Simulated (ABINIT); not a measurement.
# TlBr (Pm-3m): G0W0 with ABINIT, start to end, part 2 of 3

Aim: the G0W0 gap of TlBr (Pm-3m) on PBE, step by step.

ABINIT 10.8.3; PBE and many-body steps on it, plane waves. Known limits of the many-body steps: not at the basis limit; no spin-orbit coupling; coarse k mesh.

So far. Step 2 (Ground state): The gap is direct, at (0.500, 0.000, 0.000).

## (3) Bands along the symmetry lines

Level of this step: DFT, PBE, plane waves, norm-conserving pseudopotentials (ABINIT).

The cheap functional maps the bands first; the places of the edges decide which points the dearer methods must see.

Contents of run.abi:

```
acell 3*1.0 Angstrom
rprim 
  3.980000000000 0.000000000000 0.000000000000
  0.000000000000 3.980000000000 0.000000000000
  0.000000000000 0.000000000000 3.980000000000
ntypat 2
znucl 81 35
natom 2
typat 1 2
xred 
  0.000000000000 0.000000000000 0.000000000000
  0.500000000000 0.500000000000 0.500000000000
pp_dirpath "pseudos"
pseudos "Tl.upf, Br.upf"
ecut 34
iscf -2
irdden 1
kptopt 0
nkpt 50
kpt 
  0.00000000 0.00000000 0.00000000
  0.00000000 0.06250000 0.00000000
  0.00000000 0.12500000 0.00000000
  0.00000000 0.18750000 0.00000000
  0.00000000 0.25000000 0.00000000
  0.00000000 0.31250000 0.00000000
  0.00000000 0.37500000 0.00000000
  0.00000000 0.43750000 0.00000000
  0.00000000 0.50000000 0.00000000
  0.06250000 0.50000000 0.00000000
  0.12500000 0.50000000 0.00000000
  0.18750000 0.50000000 0.00000000
  0.25000000 0.50000000 0.00000000
  0.31250000 0.50000000 0.00000000
  0.37500000 0.50000000 0.00000000
  0.43750000 0.50000000 0.00000000
  0.50000000 0.50000000 0.00000000
  0.43750000 0.43750000 0.00000000
  0.37500000 0.37500000 0.00000000
  0.31250000 0.31250000 0.00000000
  0.25000000 0.25000000 0.00000000
  0.18750000 0.18750000 0.00000000
  0.12500000 0.12500000 0.00000000
  0.06250000 0.06250000 0.00000000
  0.00000000 0.00000000 0.00000000
  0.06250000 0.06250000 0.06250000
  0.12500000 0.12500000 0.12500000
  0.18750000 0.18750000 0.18750000
  0.25000000 0.25000000 0.25000000
  0.31250000 0.31250000 0.31250000
  0.37500000 0.37500000 0.37500000
  0.43750000 0.43750000 0.43750000
  0.50000000 0.50000000 0.50000000
  0.43750000 0.50000000 0.43750000
  0.37500000 0.50000000 0.37500000
  0.31250000 0.50000000 0.31250000
  0.25000000 0.50000000 0.25000000
  0.18750000 0.50000000 0.18750000
  0.12500000 0.50000000 0.12500000
  0.06250000 0.50000000 0.06250000
  0.00000000 0.50000000 0.00000000
  0.50000000 0.50000000 0.50000000
  0.50000000 0.50000000 0.43750000
  0.50000000 0.50000000 0.37500000
  0.50000000 0.50000000 0.31250000
  0.50000000 0.50000000 0.25000000
  0.50000000 0.50000000 0.18750000
  0.50000000 0.50000000 0.12500000
  0.50000000 0.50000000 0.06250000
  0.50000000 0.50000000 0.00000000
istwfk *1
nband 26
nbdbuf 2
tolwfr 1e-08
nstep 40
prtwf 0
prtvol 0
indata_prefix "in"
outdata_prefix "out"
tmpdata_prefix "tmp"
```

Launch:

```
$ OMP_NUM_THREADS=1 mpirun -n 8 abinit run.abi > log
```

Numbers of over 12 decimals in the logs are rounded to 6 here.

The log of the run:

```text
.Version 10.8.3 of ABINIT. v10.8.2 released Aug 2026.

 Symmetries : space group Pm -3 m (#221); Bravais cP (primitive cubic)
[... echo of the input left out ...]
== DATASET  1 ==================================================================
-   mpi_nproc: 8, omp_nthreads: 1 (-1 if OMP is not activated)

--- !DatasetInfo
iteration_state: {dtset: 1, }
dimensions: {natom: 2, nkpt: 50, mband: 26, nsppol: 1, nspinor: 1, nspden: 1, mpw: 4068, }
cutoff_energies: {ecut:  34.0, pawecutdg:  -1.0, }
electrons: {nelect:   3.80000000E+01, charge:   0.00000000E+00, occopt:   1.00000000E+00, tsmear:   1.00000000E-02, }

 Real(R)+Recip(G) space primitive vectors, cartesian coordinates (Bohr,Bohr^-1):
 R(1)=  7.5211100  0.0000000  0.0000000  G(1)=  0.1329591  0.0000000  0.0000000
 R(2)=  0.0000000  7.5211100  0.0000000  G(2)=  0.0000000  0.1329591  0.0000000
 R(3)=  0.0000000  0.0000000  7.5211100  G(3)=  0.0000000  0.0000000  0.1329591
 Unit cell volume ucvol=  4.2544735E+02 bohr^3
 Angles (23,13,12)=  9.00000000E+01  9.00000000E+01  9.00000000E+01 degrees

 getcut: wavevector=  0.0000  0.0000  0.0000  ngfft=  40  40  40
         ecut(hartree)=     34.000   => boxcut(ratio)=   2.02616

--- Pseudopotential description ------------------------------------------------
- Tl Generated using ONCVPSP code by D. R. Hamann
- 81.00000  21.00000  220201                  znucl, zion, pspdat
12 -101130 3 -1 2026                          pspcod,pspxc,lmax,lloc,mmax
     nproj     2     2     2     1
  pspatm : epsatm=   25.91746799
         --- l  ekb(1:nproj) -->
             0   15.652818    1.765788
             1    7.550351    1.235040
             2    3.870454    0.539641
             3    7.670230
 pspatm: atomic psp has been read  and splines computed

- Br Generated using ONCVPSP code by D. R. Hamann
- 35.00000  17.00000  171031                  znucl, zion, pspdat
12 -101130 2 -1 1098                          pspcod,pspxc,lmax,lloc,mmax
     nproj     2     2     2     0
  pspatm : epsatm=   32.00824270
         --- l  ekb(1:nproj) -->
[...]
pspatm: atomic psp has been read  and splines computed

--------------------------------------------------------------------------------

================================================================================
 prteigrs : about to open file out_EIG
 Non-SCF case, kpt    1 (  0.00000  0.00000  0.00000), residuals and eigenvalues=
  5.05E-09  2.85E-09  3.17E-09  7.59E-09  2.13E-09  4.49E-09  7.16E-09  1.18E-09
  4.45E-09  5.03E-09  1.44E-09  5.18E-09  4.48E-09  7.27E-09  4.97E-09  3.92E-09
  2.69E-09  4.78E-09  9.86E-09  4.32E-09  8.67E-09  3.03E-09  7.12E-09  6.64E-09
  1.83E-06  5.19E-07
 -4.4699E+00 -2.4528E+00 -2.4528E+00 -2.4528E+00 -2.0452E+00 -2.0452E+00
 -2.0452E+00 -2.0452E+00 -2.0452E+00 -3.6422E-01 -2.3094E-01 -2.3094E-01
 -2.2448E-01 -2.2448E-01 -2.2448E-01 -3.0160E-02  9.2786E-02  9.2786E-02
[...]
5.5074E-01  6.3585E-01
 Non-SCF case, kpt    2 (  0.00000  0.06250  0.00000), residuals and eigenvalues=
[...]
Non-SCF case, kpt    3 (  0.00000  0.12500  0.00000), residuals and eigenvalues=
[...]
Non-SCF case, kpt   49 (  0.50000  0.50000  0.06250), residuals and eigenvalues=
[...]
Non-SCF case, kpt   50 (  0.50000  0.50000  0.00000), residuals and eigenvalues=
[...]
-2.2607E-01 -2.2462E-01 -2.2258E-01  2.9607E-03  3.3068E-02  3.3068E-02
  1.1421E-01  3.1966E-01  3.1966E-01  4.1216E-01  4.2356E-01  5.2094E-01
[...]
--- !ResultsGS
iteration_state: {dtset: 1, }
comment   : Summary of ground state results
lattice_vectors:
- [  7.5211100,   0.0000000,   0.0000000, ]
- [  0.0000000,   7.5211100,   0.0000000, ]
- [  0.0000000,   0.0000000,   7.5211100, ]
lattice_lengths: [   7.52111,    7.52111,    7.52111, ]
lattice_angles: [ 90.000,  90.000,  90.000, ] # degrees, (23, 13, 12)
lattice_volume:   4.2544735E+02
convergence: {deltae:  0.000E+00, res2:  0.000E+00, residm:  9.991E-09, diffor:  0.000E+00, }
etotal    :  -3.26493467E+02
entropy   :   0.00000000E+00
fermie    :   1.40602578E-01
cartesian_stress_tensor: null
pressure_GPa: null
xred      :
- [  0.0000E+00,   0.0000E+00,   0.0000E+00, Tl]
- [  5.0000E-01,   5.0000E-01,   5.0000E-01, Br]
cartesian_forces: null
force_length_stats: {min: null, max: null, mean: null, }

 Integrated electronic density in atomic spheres:
 ------------------------------------------------
 Atom  Sphere_radius  Integrated_density
[...]
================================================================================

 ----iterations are completed or convergence reached----

 Mean square residual over all n,k,spin=   52.140E-10; max=  99.907E-10
 reduced coordinates (array xred) for    2 atoms
       0.000000000000      0.000000000000      0.000000000000
       0.500000000000      0.500000000000      0.500000000000

 cartesian coordinates (angstrom) at end:
    1      0.000000     0.000000     0.000000
    2      1.990000     1.990000     1.990000
 length scales=  1.889726125908  1.889726125908  1.889726125908 bohr
              =  1.000000000000  1.000000000000  1.000000000000 angstroms
 prteigrs : about to open file out_EIG
 Eigenvalues (hartree) for nkpt=  50  k points:
 kpt#   1, nband= 26, wtk=  1.00000, kpt=  0.0000  0.0000  0.0000 (reduced coord)
[...]
kpt#   2, nband= 26, wtk=  1.00000, kpt=  0.0000  0.0625  0.0000 (reduced coord)
[...]
kpt#   3, nband= 26, wtk=  1.00000, kpt=  0.0000  0.1250  0.0000 (reduced coord)
[...]
kpt#  49, nband= 26, wtk=  1.00000, kpt=  0.5000  0.5000  0.0625 (reduced coord)
[...]
0.53178    0.54035
 kpt#  50, nband= 26, wtk=  1.00000, kpt=  0.5000  0.5000  0.0000 (reduced coord)
[...]
-2.04516   -0.35139   -0.22828   -0.22607   -0.22607   -0.22462   -0.22258    0.00296
   0.03307    0.03307    0.11421    0.31966    0.31966    0.41216    0.42356    0.52094
   0.52729    0.52729

== END DATASET(S) ==============================================================
================================================================================

 -outvars: echo values of variables after computation  --------
            nband          26
             nkpt          50
          spgroup         221
 [... the other variables as echoed above ...]

 Calculation completed.
```

Wall time 13 s (8 MPI ranks of Arm Neoverse V2, shared host); peak memory 0.56 GiB; 1.7 min of CPU time.

Numbers from this step:

```yaml
gap: 1.863 eV
k_of_the_valence_top: 0, 0.5, 0
k_of_the_conduction_bottom: 0, 0.5, 0
least_direct_gap: 1.863 eV
```

The gap is 1.863 eV, as in the run before at this level.

The electronic bands at the labelled points (eV, zero at the top of the highest filled band):

| point | band 16 | band 17 | band 18 | band 19 | band 20 | band 21 | band 22 | band 23 |
| --- | --- | --- | --- | --- | --- | --- | --- | --- |
| Γ | -4.65 | -1.30 | -1.30 | -1.30 | 7.02 | 7.02 | 7.23 | 7.23 |
| halfway | -5.10 | -1.07 | -1.07 | -0.92 | 4.08 | 6.49 | 6.49 | 7.40 |
| X | -5.53 | -0.80 | -0.80 | 0.00 | 1.86 | 5.77 | 5.77 | 8.02 |
| halfway | -4.99 | -2.10 | -1.12 | -0.76 | 3.40 | 5.11 | 6.39 | 8.68 |
| M | -3.75 | -2.93 | -2.93 | -0.72 | 4.87 | 4.87 | 7.39 | 7.70 |
| halfway | -4.98 | -2.18 | -0.92 | -0.37 | 3.63 | 5.45 | 6.50 | 8.65 |
| Γ | -4.65 | -1.30 | -1.30 | -1.30 | 7.02 | 7.02 | 7.23 | 7.23 |
| halfway | -4.73 | -1.84 | -1.84 | -0.57 | 4.45 | 4.45 | 4.91 | 9.99 |
| R | -2.75 | -1.92 | -1.92 | -1.92 | 2.15 | 2.15 | 2.15 | 12.81 |
| halfway | -4.47 | -2.07 | -1.43 | -1.39 | 3.49 | 3.64 | 5.83 | 9.76 |
| X | -5.53 | -0.80 | -0.80 | 0.00 | 1.86 | 5.77 | 5.77 | 8.02 |
| jump to R | -2.75 | -1.92 | -1.92 | -1.92 | 2.15 | 2.15 | 2.15 | 12.81 |
| halfway | -3.34 | -2.49 | -2.49 | -1.38 | 3.42 | 3.42 | 4.13 | 9.71 |
| M | -3.75 | -2.93 | -2.93 | -0.72 | 4.87 | 4.87 | 7.39 | 7.70 |

The electronic bands as a text plot (rows in eV, shown from -8.0 to 7.2 only):

```
    6.9 |+++         +  +++   +++++                             +
    6.3 |+  +++    ++      +++ +++ +++               ++++      +
    5.6 | +    ++++         ++++                    +   ++
    5.0 |  +       +++++++++         ++++++           ++      + +
    4.4 |   +        +  ++    +         ++        ++ +       + +
    3.7 |                 ++++            +++    +  +         +
    3.1 |    +     ++                      ++    +++ +++    ++
    2.5 |     +   +                          +  ++      + ++
    1.8 |      +++                            ++         +
    1.2 |
    0.6 |
   -0.1 |      ****         **        **                **
   -0.7 |   ********************     *  **           *****     **
   -1.3 |****     * *     *   ********    *       ******    ***
   -2.0 |          ***      ***       ****************    **
   -2.6 |            ** ****                  ***         * *****
   -3.2 |              *                     *   *         ****
   -3.9 |             ****                 **     **           **
   -4.5 |**          *    *     *****   ***         *
   -5.1 |  ****   ***      *****     ***             ***
   -5.8 |      ***                                      **
   -6.4 |
   -7.0 |
   -7.7 |
         Γ      X      M          Γ            R        X|R     M
```

## (4) Empty states on the mesh, 4×4×4 mesh, 197 bands

The sums over transitions need many empty states on a uniform mesh; this step solves for them.

Contents of run.abi:

```
acell 3*1.0 Angstrom
rprim 
  3.980000000000 0.000000000000 0.000000000000
  0.000000000000 3.980000000000 0.000000000000
  0.000000000000 0.000000000000 3.980000000000
ntypat 2
znucl 81 35
natom 2
typat 1 2
xred 
  0.000000000000 0.000000000000 0.000000000000
  0.500000000000 0.500000000000 0.500000000000
pp_dirpath "pseudos"
pseudos "Tl.upf, Br.upf"
ecut 34
ngkpt 4 4 4
nshiftk 1
shiftk 0 0 0
kptopt 1
chksymbreak 0
irdden 1
istwfk *1
nband 197
prtvol 0
optdriver 6
gwr_task "HDIAGO"
paral_kgb 0
occopt 1
indata_prefix "in"
outdata_prefix "out"
tmpdata_prefix "tmp"
```

The log of the run:

```text
[banner, memory and clock lines left out]
.Version 10.8.3 of ABINIT. v10.8.2 released Aug 2026.

 Symmetries : space group Pm -3 m (#221); Bravais cP (primitive cubic)
[... echo of the input left out ...]
== DATASET  1 ==================================================================
-   mpi_nproc: 8, omp_nthreads: 1 (-1 if OMP is not activated)

--- !DatasetInfo
iteration_state: {dtset: 1, }
dimensions: {natom: 2, nkpt: 10, mband: 197, nsppol: 1, nspinor: 1, nspden: 1, mpw: 4068, }
cutoff_energies: {ecut:  34.0, pawecutdg:  -1.0, }
electrons: {nelect:   3.80000000E+01, charge:   0.00000000E+00, occopt:   1.00000000E+00, tsmear:   1.00000000E-02, }

.Using double precision arithmetic; gwpc =  8

- Reading GS density from: in_DEN

--- Pseudopotential description ------------------------------------------------
- Tl Generated using ONCVPSP code by D. R. Hamann
- 81.00000  21.00000  220201                  znucl, zion, pspdat
12 -101130 3 -1 2026                          pspcod,pspxc,lmax,lloc,mmax
     nproj     2     2     2     1
  pspatm : epsatm=   25.91746799
         --- l  ekb(1:nproj) -->
             0   15.652818    1.765788
             1    7.550351    1.235040
             2    3.870454    0.539641
             3    7.670230
 pspatm: atomic psp has been read  and splines computed

- Br Generated using ONCVPSP code by D. R. Hamann
- 35.00000  17.00000  171031                  znucl, zion, pspdat
12 -101130 2 -1 1098                          pspcod,pspxc,lmax,lloc,mmax
     nproj     2     2     2     0
  pspatm : epsatm=   32.00824270
         --- l  ekb(1:nproj) -->
             0    8.479780    0.885943
             1    5.489786    0.992404
             2   -9.090900   -4.055053
 pspatm: atomic psp has been read  and splines computed

   2.20117701E+03                                ecore*ucvol(ha*bohr**3)

 Total charge density [el/Bohr^3]
)     Maximum=    2.4070E+00  at reduced coord.    0.5250    0.5500    0.5750
)     Minimum=    7.9497E-04  at reduced coord.    0.5000    0.5000    0.5000
   Integrated=    3.8000E+01

 === KS gaps after direct diagonalization ===
 Direct band gap semiconductor
 Fundamental gap:     1.862 (eV)
   VBM:     3.826 (eV) at k: [ 5.0000E-01,  0.0000E+00,  0.0000E+00]
   CBM:     5.688 (eV) at k: [ 5.0000E-01,  0.0000E+00,  0.0000E+00]
 Direct gap:         1.862 (eV) at k: [ 5.0000E-01,  0.0000E+00,  0.0000E+00]

== END DATASET(S) ==============================================================

 -outvars: echo values of variables after computation  --------
           etotal      0.0000000000E+00
            nband         197
             nkpt          10
          spgroup         221
 [... the other variables as echoed above ...]

 Calculation completed.
```

The job ended after 99 s (8 MPI ranks; peak memory 7.4 GiB).

Numbers from this step:

- gap: 1.862 eV
- k of the valence top: 0.5, 0, 0
- k of the conduction bottom: 0.5, 0, 0
- least direct gap: 1.862 eV
- k points computed: 10
- lowest point of the top converged band, above the valence top: 104.2813 eV

On this mesh the gap is 1.862 eV.

## (5) Screening, 4×4×4 mesh, 189 bands, screening to 179.6 eV

The RPA dielectric matrix is built and inverted for each q.

This step: RPA screening on PBE, plane waves, norm-conserving pseudopotentials.

run.abi, as its differences from that of step 4:

```diff
@@ -20,10 +20,11 @@
 chksymbreak 0
-irdden 1
 istwfk *1
-nband 197
-prtvol 0
-optdriver 6
-gwr_task "HDIAGO"
-paral_kgb 0
 occopt 1
+irdwfk 1
+optdriver 3
+nband 189
+ecuteps 6.6
+inclvkb 2
+awtr 1
+symchi 1
 indata_prefix "in"
```

The log of the run:

```text
.Version 10.8.3 of ABINIT. v10.8.2 released Aug 2026.

 Symmetries : space group Pm -3 m (#221); Bravais cP (primitive cubic)
[... echo of the input left out ...]
== DATASET  1 ==================================================================
-   mpi_nproc: 8, omp_nthreads: 1 (-1 if OMP is not activated)

--- !DatasetInfo
iteration_state: {dtset: 1, }
dimensions: {natom: 2, nkpt: 10, mband: 189, nsppol: 1, nspinor: 1, nspden: 1, mpw: 4068, }
cutoff_energies: {ecut:  34.0, pawecutdg:  -1.0, }
electrons: {nelect:   3.80000000E+01, charge:   0.00000000E+00, occopt:   1.00000000E+00, tsmear:   1.00000000E-02, }

 SCREENING: Calculation of the susceptibility and dielectric matrices

 Based on a program developped by R.W. Godby, V. Olevano, G. Onida, and L. Reining.
 Incorporated in ABINIT by V. Olevano, G.-M. Rignanese, and M. Torrent.
.Using double precision arithmetic ; gwpc =  8

[... cell and pseudopotentials left out ...]
--------------------------------------------------------------------------------

 ==== K-mesh for the wavefunctions ====
 Number of points in the irreducible wedge :    10
[... list of points left out ...]
 Together with 48 symmetry operations and time-reversal symmetry
 yields    64 points in the full Brillouin Zone.

 ==== Q-mesh for the screening function ====
 Number of points in the irreducible wedge :    10
[... list of points left out ...]
 Together with 48 symmetry operations and time-reversal symmetry
 yields    64 points in the full Brillouin Zone.

 setmesh: FFT mesh size selected  =    30x   30x   30
          total number of points  =        27000

 vcoul_init : cutoff-mode = AUXILIARY_FUNCTION
 q-points for optical limit:   1
     1)      0.000010    0.000020    0.000030

- screening: taking advantage of time-reversal symmetry
- Maximum band index for partially occupied states nbvw = 19
- Remaining bands to be divided among processors   nbcw = 170
- Number of bands treated by each node ~21

 Number of electrons calculated from density =   38.0000; Expected =   38.0000
 average of density, n =  0.089318
 r_s =    1.3878
 omega_plasma =   28.8287 [eV]

 calculating chi0 at frequencies [eV] :
  1    0.000000E+00    0.000000E+00
  2    0.000000E+00    2.882866E+01

--------------------------------------------------------------------------------
  q-point number  1        q = ( 0.000000, 0.000000, 0.000000) [r.l.u.]
--------------------------------------------------------------------------------
[... chi0 elements left out ...]
 For q-point:  0.000010 0.000020 0.000030
  dielectric constant =   6.5233
  dielectric constant without local fields =   7.5478

  Average fulfillment of the sum rule on Im[epsilon] for q-point    1 :     78.77  [%]
[... wings left out ...]
  q-point number  2        q = ( 0.250000, 0.000000, 0.000000) [r.l.u.]
--------------------------------------------------------------------------------
[... chi0 elements left out ...]
  Average fulfillment of the sum rule on Im[epsilon] for q-point    2 :     90.48  [%]

 [... 8 further q-points ...]
```

Wall time 86 s (8 MPI ranks); peak memory 2.4 GiB; 11 min of CPU time.

Numbers from this step:

```yaml
eps_infinity_with_local_fields_on_this_mesh_along_the_program_s_q_direction: 6.523
the_same_without_local_fields: 7.548
plasma_frequency: 28.83 eV
plane_waves_in_the_screening_matrix: 341
```

Local fields lower ε∞ by 14 %. On a Γ-centred mesh this coarse the value itself is usually too large, while a short band sum pulls it down.

[end of part 2 of 3]

[Paths, hosts, dates, memory and timing lines, banners, echoed tables and standing remarks are left out of the program output.]

[Logs are printed without paths, hosts, clocks, repeated set-up lines and the standing remarks that a program may print on its own settings, such as how far it seeks lower states.]

[Runs of the session that timed out or met a known fault of the program may be left out.]

[Hosts, paths, dates, database ids (printed as entryN), source tags and the programs' standing remarks are cut or masked in the printed files.]

[G0W0 gaps are taken among the corrected bands and points alone; a level outside them can change the order at an edge.]

[Where the unnamed code stands beside ABINIT at settings called matched, ABINIT's density can come from a denser mesh and the files from another edition; pairs whose starting gaps differed by over 0.03 eV were left out, so agreement reads better than it is.]
